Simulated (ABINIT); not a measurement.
# RbH (Fm-3m): G0W0 in ABINIT against the screening cutoff in the self-energy

How does the gap of RbH (Fm-3m) converge in the screening cutoff in the self-energy?

Main program and level: ABINIT 10.8.3; LDA and many-body steps on it, plane waves.

Report form: the programs' logs are mostly left out.

The database entry behind the starting cell differs from later determinations by our own check (0.1 to 0.3 % short, probably kX units), so it need not match the best structure at ambient conditions.

**1. Starting point**

The structure is cubic, space group Fm-3m (No. 225). The conventional cell has a = 6.037 Å, b = 6.037 Å, c = 6.037 Å, α = 90.00°, β = 90.00°, γ = 90.00°. Nearest to Rb lie 6 H at 3.02 Å. Nearest to H lie 6 Rb at 3.02 Å. Farther neighbours are not listed.

The cell and positions come from the Crystallography Open Database and are kept as given unless a step says otherwise.

**2. Screening, 4×4×4 mesh, 129 bands, screening to 176.9 eV**

This step: ABINIT 10.8.3; RPA screening on LDA, plane waves, norm-conserving pseudopotentials.

The RPA dielectric matrix is built and inverted for each q.

Input file run.abi:

```
acell 3*1.0 Angstrom
rprim 
  0.000000000000 3.018500000000 3.018500000000
  3.018500000000 0.000000000000 3.018500000000
  3.018500000000 3.018500000000 0.000000000000
ntypat 2
znucl 37 1
natom 2
typat 1 2
xred 
  0.000000000000 0.000000000000 0.000000000000
  0.500000000000 0.500000000000 0.500000000000
pp_dirpath "pseudos"
pseudos "Rb.upf, H.upf"
ecut 31
ngkpt 4 4 4
nshiftk 1
shiftk 0 0 0
kptopt 1
chksymbreak 0
istwfk *1
occopt 1
irdwfk 1
optdriver 3
nband 129
ecuteps 6.5
inclvkb 2
awtr 1
symchi 1
indata_prefix "in"
outdata_prefix "out"
tmpdata_prefix "tmp"
```

Started as:

```
> OMP_NUM_THREADS=1 mpirun -n 4 abinit run.abi > log
```

Wall time 16 s (4 MPI ranks of Arm Neoverse V2, shared host); peak memory 0.89 GiB.

Numbers from this step:

| Property | Result |
| --- | --- |
| ε∞ with local fields, on this mesh, along the program's q direction | 2.901 |
| the same without local fields | 3.319 |
| plasma frequency | 15.83 eV |
| plane waves in the screening matrix | 283 |

Local fields lower ε∞ by 13 %.

**3. 0.7 Ha**

This step: G0W0 on LDA, plane waves, norm-conserving pseudopotentials.

Edit run.abi of step 2 so:

```diff
@@ -23,8 +23,17 @@
 irdwfk 1
-optdriver 3
+optdriver 4
 nband 129
-ecuteps 6.5
-inclvkb 2
-awtr 1
-symchi 1
+gwcalctyp 0
+ecutsigx 31
+symsigma 1
+nkptgw 2
+kptgw 
+  0.5000000000 0.0000000000 0.0000000000
+  0.0000000000 0.0000000000 0.0000000000
+bdgw 
+  3 8
+  2 9
+ecuteps 0.7
+irdscr 1
+ppmodel 1
 indata_prefix "in"
```

Elapsed: 3.3 s, on 4 MPI ranks; peak memory 0.61 GiB; 13 s of CPU time.

This step gave:

* G0W0 gap on the points computed: 4.824 eV
* starting gap on the mesh: 2.536 eV
* k of the valence top: 0.5, 0, 0
* k of the conduction bottom: 0.5, 0, 0
* Z at the valence top: 0.812
* Z at the conduction bottom: 0.837
* least direct G0W0 gap on the computed points: 4.824 eV

**4. 1.3 Ha**

Edit run.abi of step 3 so:

```diff
@@ -35,3 +35,3 @@
   2 9
-ecuteps 0.7
+ecuteps 1.3
 irdscr 1
```

The job ended after 2.9 s (4 MPI ranks; peak memory 0.19 GiB).

This step gave:

| Property | Result |
| --- | --- |
| G0W0 gap on the points computed | 4.852 eV |
| starting gap on the mesh | 2.536 eV |
| k of the valence top | 0.5, 0, 0 |
| k of the conduction bottom | 0.5, 0, 0 |
| Z at the valence top | 0.801 |
| Z at the conduction bottom | 0.836 |
| least direct G0W0 gap on the computed points | 4.852 eV |

**5. 2.3 Ha**

The self-energy is evaluated for the states that the input lists, and the levels follow from it, in one-shot runs by the linearised quasiparticle equation.

Edit run.abi of step 4 so:

```diff
@@ -35,3 +35,3 @@
   2 9
-ecuteps 1.3
+ecuteps 2.3
 irdscr 1
```

Run time: 3.4 s. Hardware: 4 MPI ranks; peak memory 0.65 GiB; 13 s of CPU time.

Numbers from this step:

```yaml
g0w0_gap_on_the_points_computed: 4.944 eV
starting_gap_on_the_mesh: 2.536 eV
k_of_the_valence_top: 0.5, 0, 0
k_of_the_conduction_bottom: 0.5, 0, 0
least_direct_g0w0_gap_on_the_computed_points: 4.944 eV
```

The gap on the mesh goes from 2.54 eV to 4.94 eV, a correction of +2.41 eV.

**6. 3.2 Ha**

Edit run.abi of step 5 so:

```diff
@@ -35,3 +35,3 @@
   2 9
-ecuteps 2.3
+ecuteps 3.2
 irdscr 1
```

The job ended after 5.4 s (4 MPI ranks; peak memory 0.6 GiB).

Numbers from this step:

| Property | Result |
| --- | --- |
| G0W0 gap on the points computed | 5.035 eV |
| starting gap on the mesh | 2.536 eV |
| k of the valence top | 0.5, 0, 0 |
| k of the conduction bottom | 0.5, 0, 0 |
| least direct G0W0 gap on the computed points | 5.035 eV |

Against the run before, the gap moves by +0.091 eV.

**7. 4.9 Ha**

Edit run.abi of step 6 so:

```diff
@@ -35,3 +35,3 @@
   2 9
-ecuteps 3.2
+ecuteps 4.9
 irdscr 1
```

Run time: 9.1 s. Hardware: 4 MPI ranks; peak memory 0.92 GiB.

This step gave:

```yaml
g0w0_gap_on_the_points_computed: 5.085 eV
starting_gap_on_the_mesh: 2.536 eV
k_of_the_valence_top: 0.5, 0, 0
k_of_the_conduction_bottom: 0.5, 0, 0
least_direct_g0w0_gap_on_the_computed_points: 5.085 eV
```

Against the run before, the gap moves by +0.050 eV.

**8. 6.5 Ha**

Edit run.abi of step 7 so:

```diff
@@ -35,3 +35,3 @@
   2 9
-ecuteps 4.9
+ecuteps 6.5
 irdscr 1
```

It took 17 s on 4 MPI ranks; peak memory 1 GiB.

Numbers from this step:

```yaml
g0w0_gap_on_the_points_computed: 5.103 eV
starting_gap_on_the_mesh: 2.536 eV
k_of_the_valence_top: 0.5, 0, 0
k_of_the_conduction_bottom: 0.5, 0, 0
least_direct_g0w0_gap_on_the_computed_points: 5.103 eV
```

Against the run before, the gap moves by +0.018 eV.

**9. Side by side**

Times are wall times on 4 MPI ranks of Arm Neoverse V2, shared host, good to a factor of about two. A run's time includes the screening step that it read.

```csv
run,mesh,bands,screening cutoff (eV),DFT gap (eV),gap on the mesh (eV),direct (eV),ε∞ used,time
0.7 Ha,4×4×4,129,19,2.536,4.824,4.824,2.90,19 s
1.3 Ha,4×4×4,129,35.4,2.536,4.852,4.852,2.90,19 s
2.3 Ha,4×4×4,129,62.6,2.536,4.944,4.944,2.90,19 s
3.2 Ha,4×4×4,129,87.1,2.536,5.035,5.035,2.90,21 s
4.9 Ha,4×4×4,129,133.3,2.536,5.085,5.085,2.90,25 s
6.5 Ha,4×4×4,129,176.9,2.536,5.103,5.103,2.90,33 s
```

**10. Summary of results**

```
0.7 Ha       : 4.824 eV
1.3 Ha       : 4.852 eV
2.3 Ha       : 4.944 eV
3.2 Ha       : 5.035 eV
4.9 Ha       : 5.085 eV
6.5 Ha       : 5.103 eV
known limits : not at the basis limit; no spin-orbit coupling
```

The setting moved: screening cutoff in the self-energy. From 0.7 Ha to 6.5 Ha the gap moves by +0.28 eV. The last step still moves it by +0.018 eV. Bands and screening cutoff are coupled, so a series along one setting does not show full convergence. Bands and cutoff are finite, so the gap is not at the basis limit. The miss can reach some tenths of an eV and take either sign; the mesh is an error of its own. In the G0W0 runs levels were corrected at 2 k points alone, so a gap called «on the mesh» is the least over those, and an edge elsewhere would be missed. The many-body steps are scalar-relativistic: spin-orbit coupling is not in them.

[Paths, hosts, dates, memory and timing lines, banners, echoed tables and standing remarks are left out of the program output.]

[Logs are printed without paths, hosts, clocks, repeated set-up lines and the standing remarks that a program may print on its own settings, such as how far it seeks lower states.]

[Runs of the session that timed out or met a known fault of the program may be left out.]

[Hosts, paths, dates, database ids (printed as entryN), source tags and the programs' standing remarks are cut or masked in the printed files.]

[G0W0 gaps are taken among the corrected bands and points alone; a level outside them can change the order at an edge.]

[Where the unnamed code stands beside ABINIT at settings called matched, ABINIT's density can come from a denser mesh and the files from another edition; pairs whose starting gaps differed by over 0.03 eV were left out, so agreement reads better than it is.]
